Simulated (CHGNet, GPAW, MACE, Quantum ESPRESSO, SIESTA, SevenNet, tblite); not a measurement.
**Pmmn (COD entry) TiNCl, displaced supercell (72 atoms) in tblite**

How near does tblite come to plane waves for Pmmn (COD entry) TiNCl, displaced supercell (72 atoms)?

Program: tblite 0.8.0. Level of theory: the method is named at each step. Results are calculated unless marked as measured.

### 1. The structure

The cell holds 72 atoms: 24 Ti, 24 N and 24 Cl. Its edges and angles: a = 13.553 Å, b = 12.283 Å, c = 7.803 Å, α = 90.0°, β = 90.0°, γ = 90.0°. It derives from TiNCl (Pmmn (measured, COD)), repeated 4×3×1. Pmmn (COD entry) TiNCl (cell 3.258, 3.937, 7.803, 90, 90, 90), 4 x 3 x 1 conventional cells, biaxial (x, y) strain +4 %; every coordinate displaced by a Gaussian of 0.03 Å. Then every atom was moved at random, 0.05 Å r.m.s. a Cartesian component.

The yardstick, on the same geometry:

* method: Kohn-Sham DFT, PBE, SSSP efficiency 1.3.0 pseudopotentials, plane waves (Quantum ESPRESSO 7.5); sssp-pbe-1.3.0-efficiency, cutoffs 60/480 Ry, Γ point
* r.m.s. force component: 0.8322 eV/Å
* longest force: 3.915 eV/Å
* pressure: -5.806 GPa
* gap (highest filled to lowest empty level): 0.6394 eV
* time: 19 min on 1 thread of Arm Neoverse V2, shared host
* CPU time: 19 min

### 2. GFN1-xTB

Method: GFN1-xTB tight binding, diagonalisation.

Contents of run.py:

```python
import numpy as np
from ase.io import read
from tblite.ase import TBLite

atoms = read("structure.xyz")
atoms.calc = TBLite(method="GFN1-xTB", electronic_temperature=580, accuracy=1.0, max_iterations=250, mixer_damping=0.4, verbosity=1)
energy = atoms.get_potential_energy()
forces = atoms.get_forces()
print(f"energy {energy:.6f} eV")
print("forces (eV/A)")
for i, (a, f) in enumerate(zip(atoms, forces)):
    print(f"{i:4d} {a.symbol:2s} {f[0]:10.5f} {f[1]:10.5f} {f[2]:10.5f}")
stress = -atoms.get_stress(voigt=False) * 160.21766
print("stress (GPa, compression positive)")
for row in stress:
    print(" ".join(f"{x:10.4f}" for x in row))
print("charges (e)")
print(np.array2string(atoms.get_charges(), precision=4, suppress_small=True, max_line_width=110, threshold=100000))
```

Contents of structure.xyz:

```xyz
72
Lattice="13.55328 0.00000 0.00000 0.00000 12.28344 0.00000 0.00000 0.00000 7.80300" Properties=species:S:1:pos:R:3 pbc="T T T"
Ti 13.48551 2.07013 0.74448
Ti 1.74377 12.26981 6.99859
N 1.70012 1.95982 7.33373
N 0.04771 12.25875 0.32094
Cl 1.70446 2.14149 2.51467
Cl 13.48863 0.01130 5.19446
Ti 0.02575 6.14025 0.80894
Ti 1.67125 4.06975 7.02668
N 1.71056 6.12526 7.44289
N 0.02616 4.05231 0.29893
Cl 1.70704 6.16923 2.53566
Cl 0.09216 4.11974 5.19305
Ti 0.05503 10.23174 0.74191
Ti 1.67451 8.19428 7.00085
N 1.75474 10.18371 7.36822
N 13.55220 8.20460 0.49018
Cl 1.70473 10.35973 2.62072
Cl 0.02968 8.25005 5.25579
Ti 3.53226 2.12626 0.82298
Ti 4.96890 12.21625 6.94592
N 5.05998 2.01227 7.50274
N 3.29290 12.26121 0.50400
Cl 5.19958 2.06018 2.50531
Cl 3.37287 12.17633 5.27779
Ti 3.34739 6.23532 0.83422
Ti 5.07625 4.03143 6.99188
N 5.06784 6.10487 7.38702
N 3.29860 4.11679 0.39101
Cl 5.01471 6.19761 2.52708
Cl 3.42139 4.12625 5.16996
Ti 3.35796 10.33197 0.86153
Ti 5.14916 8.27720 7.07802
N 5.04345 10.29365 7.43517
N 3.35552 8.18790 0.42441
Cl 5.03857 10.16258 2.63624
Cl 3.40445 8.18814 5.25197
Ti 6.61603 2.09445 0.79138
Ti 8.47473 12.23504 7.08419
N 8.46335 2.01719 7.44984
N 6.70413 12.21711 0.43658
Cl 8.59495 2.18080 2.52232
Cl 6.79141 12.28086 5.28560
Ti 6.80036 6.17697 0.69626
Ti 8.49669 4.03130 7.06515
N 8.48693 6.16309 7.32788
N 6.83587 4.16261 0.33959
Cl 8.57367 6.07158 2.58560
Cl 6.73110 4.08842 5.11175
Ti 6.77583 10.24156 0.86660
Ti 8.43000 8.21688 6.95872
N 8.43285 10.23849 7.48932
N 6.85403 8.10375 0.44235
Cl 8.54792 10.33271 2.55720
Cl 6.82435 8.13901 5.27327
Ti 10.16157 2.02689 0.76079
Ti 11.87715 0.00909 7.01154
[... 12 atom lines left out ...]
N 11.81358 10.23604 7.45631
N 10.21728 8.15068 0.32952
Cl 11.78756 10.09539 2.62368
Cl 10.19098 8.09958 5.20148
```

Command:

```bash
> OMP_NUM_THREADS=1 python run.py > output.txt
```

What it wrote:

```text
------------------------------------------------------------
  cycle        total energy    energy error   density error
------------------------------------------------------------
      1     -176.6259694250  -1.7652910E+02   1.1993063E+00
      2     -228.5640397473  -5.1938070E+01   2.5775568E+00
      3     -171.3257303920   5.7238309E+01   8.9097260E-01
      4      17.55071713256   1.8887645E+02   1.6654749E+00
      5     -189.5047872395  -2.0705550E+02   7.1944356E-01
      6     -104.5655683298   8.4939219E+01   1.1808088E+00
      7     -180.3494251436  -7.5783857E+01   7.3421854E-01
      8     -197.3053505565  -1.6955925E+01   6.6361662E-01
      9     -206.1503246648  -8.8449741E+00   5.4172663E-01
     10     -205.9828900683   1.6743460E-01   4.6405860E-01
     11     -205.6816294957   3.0126057E-01   4.4352013E-01
     12     -208.3845795472  -2.7029501E+00   3.7199830E-01
     13     -210.2660031133  -1.8814236E+00   2.3603495E-01
     14     -210.1586497693   1.0735334E-01   2.1197521E-01
     15     -210.7061666582  -5.4751689E-01   1.6099056E-01
     16     -210.8818054458  -1.7563879E-01   1.6283979E-01
     17     -211.3315697450  -4.4976430E-01   1.0253638E-01
     18     -211.5044049622  -1.7283522E-01   7.9543929E-02
     19     -211.4915408079   1.2864154E-02   6.9052784E-02
     20     -211.5103653800  -1.8824572E-02   6.4625972E-02
     21     -211.5504211658  -4.0055786E-02   5.5096086E-02
     22     -211.5654801375  -1.5058972E-02   4.5014564E-02
     23     -211.5717234036  -6.2432661E-03   4.1401784E-02
     24     -211.5824094283  -1.0686025E-02   2.9989298E-02
[...]
45     -211.6178931656  -2.9505321E-06   1.4283250E-04
     46     -211.6178939019  -7.3621581E-07   9.3633016E-05
     47     -211.6178940773  -1.7542973E-07   8.2787906E-05
     48     -211.6178942005  -1.2316576E-07   7.0796396E-05
     49     -211.6178944071  -2.0666226E-07   4.6012556E-05
     50     -211.6178944657  -5.8609515E-08   3.4530214E-05
     51     -211.6178945073  -4.1567716E-08   2.5452472E-05
     52     -211.6178945422  -3.4945856E-08   1.5970803E-05
------------------------------------------------------------
energy -5758.416218 eV
forces (eV/A)
   0 Ti    0.21065   -0.28749   -1.10227
   1 Ti   -0.51235    0.66909    1.45769
   2 N     0.05761    0.22261    0.14142
   3 N    -0.37665   -0.26194    0.02496
   4 Cl    0.09620   -0.06881   -0.31594
   5 Cl    0.19315   -0.06433    0.41346
   6 Ti    0.23835    0.45615   -1.33892
   7 Ti    0.27187   -0.26772    0.72465
   8 N    -0.54014    0.36144    0.19291
   9 N    -0.37329    0.37385    0.42207
  10 Cl   -0.27358   -0.06010    0.15022
  11 Cl   -0.40373    0.04581    0.54623
  12 Ti   -0.08246   -0.04937   -0.60554
  13 Ti    0.26216    0.03862    1.30531
  14 N    -0.36782   -0.04850    0.46667
  15 N     0.07442   -0.17408   -0.45283
  16 Cl   -0.22904   -0.10534   -0.47870
  17 Cl   -0.05782   -0.06014    0.24785
  18 Ti   -1.13925    0.19062   -1.25941
  19 Ti    0.64077   -0.57949    2.16994
  20 N    -0.07739    0.17171   -0.62114
  21 N     0.50978   -0.20161   -0.46581
  22 Cl   -0.49911    0.02564    1.03067
  23 Cl   -0.03466    0.07886   -0.35450
[...]
64 Cl    0.35500   -0.04629   -0.28038
  65 Cl    0.27841    0.01150    0.91605
  66 Ti   -0.14521   -0.40495   -0.40156
  67 Ti   -0.63285   -0.25935    0.97136
  68 N     0.43027    0.30434   -0.10302
  69 N    -0.24509    0.13738    0.06164
  70 Cl    0.35426    0.21757   -0.74329
  71 Cl    0.02275    0.19076    0.46985
stress (GPa, compression positive)
  -10.4477    -0.0529    -0.0707
   -0.0529   -12.5057    -0.0539
   -0.0707    -0.0539    -8.2371
charges (e)
[ 0.6178  0.6036 -0.4881 -0.4939 -0.1445 -0.1283  0.6151  0.6306 -0.4967 -0.4958 -0.0852 -0.1516  0.6211
  0.6205 -0.5008 -0.4986 -0.1131 -0.114   0.5995  0.6165 -0.5074 -0.4932 -0.0426 -0.0748  0.6206  0.6307
 -0.4894 -0.4979 -0.1345 -0.1444  0.6162  0.6154 -0.4993 -0.498  -0.1303 -0.133   0.6064  0.6099 -0.4925
 -0.4923 -0.1344 -0.1268  0.6069  0.6267 -0.4861 -0.4951 -0.1311 -0.1619  0.6223  0.63   -0.4979 -0.5002
 -0.1257 -0.0881  0.616   0.6253 -0.4945 -0.4939 -0.1195 -0.1244  0.6206  0.6211 -0.4919 -0.4941 -0.1135
 -0.1349  0.6079  0.6105 -0.4962 -0.4795 -0.1442 -0.1375]
```

Banners, paths, timers and routine set-up lines are dropped from the logs unmarked, and long logs keep their key lines alone; longer cuts are marked.

Numbers from this run, and their distance from the reference:

```
r.m.s. force component                  : 0.531 eV/Å
r.m.s. difference of force components   : 428.1 meV/Å
longest difference of force vectors     : 1882 meV/Å
force difference over r.m.s. force      : 51.45 %
slope of forces against the reference's : 0.5712
correlation of force components         : 0.8953
pressure                                : -10.4 GPa
pressure difference                     : -4.591 GPa
```

Length of the force difference by element (eV/Å):

| element | atoms | mean | most |
| --- | --- | --- | --- |
| Cl | 24 | 0.54 | 1.1 |
| N | 24 | 0.62 | 1.4 |
| Ti | 24 | 0.80 | 1.9 |

A closer look about N46, picked at random: 9 atoms, nearest first, numbered in the order of the input, with positions taken from that point.

| atom | x | y | z | distance (Å) | bonds | Mulliken charge (e) | Fx | Fy | Fz (eV/Å) |
| --- | --- | --- | --- | --- | --- | --- | --- | --- | --- |
| N46 | 0.00 | 0.00 | 0.00 | 0.00 | 4 | -0.50 | -0.52 | -0.79 | -0.09 |
| Ti44 | 1.66 | -0.13 | -1.08 | 1.98 | 6 | 0.63 | -0.03 | 0.12 | 0.47 |
| Ti43 | -0.04 | 2.01 | 0.36 | 2.05 | 6 | 0.61 | 0.21 | -0.17 | -0.77 |
| Ti26 | -1.76 | -0.13 | -1.15 | 2.11 | 6 | 0.63 | 0.14 | 1.30 | 0.75 |
| Ti37 | -0.22 | -2.07 | 0.45 | 2.13 | 6 | 0.61 | 1.57 | -0.19 | -1.48 |
| N45 | 1.65 | 2.00 | -0.81 | 2.72 | 4 | -0.49 | -0.08 | 0.05 | 0.51 |
| N27 | -1.77 | 1.94 | -0.76 | 2.73 | 4 | -0.49 | 0.10 | 0.03 | 0.24 |
| N39 | 1.63 | -2.15 | -0.69 | 2.78 | 4 | -0.49 | -0.14 | 0.16 | -0.05 |
| N21 | -1.78 | -2.15 | -0.64 | 2.86 | 4 | -0.51 | -0.08 | 0.17 | -0.62 |

Atoms are counted from 1 here, from 0 in the log.

Forces lie 51 % from the reference's.

### 3. Results

```json
{
 "force difference from the reference": "tblite GFN1-xTB, 51 %"
}
```

In words: Tight binding differs by 51 % (tblite GFN1-xTB); it is another model, with fitted parameters of its own, and the xTB methods hold dispersion. Its pressure misses by -4.6 GPa. Periodic xTB results under one method name differ between programs and library versions. The reference's pressure holds the uncorrected Pulay stress of its 60 Ry basis, so small pressure differences, and their order, may be the reference's own error. The reference's stress is far from hydrostatic: its diagonal is -7.7, -10.2, 0.4 GPa, compression counted positive. The reference's pressure of -5.8 GPa belongs to a cell and atoms that aren't relaxed at this level. The runs have no spin polarisation, so any moments at edges, vacancies or dangling bonds can't form. The electronic-structure runs sample only Γ, in a cell whose shortest periodic width is 8 Å.

[Also dropped from logs without a mark: logging warnings of Python, and SIESTA's first energy breakdown and zero terms.]

[Logs are printed without paths, hosts, clocks, repeated set-up lines and the standing remarks that a program may print on its own settings, such as how far it seeks lower states.]

[Hosts, paths, dates, database ids (printed as entryN), source tags and the programs' standing remarks are cut or masked in the printed files.]
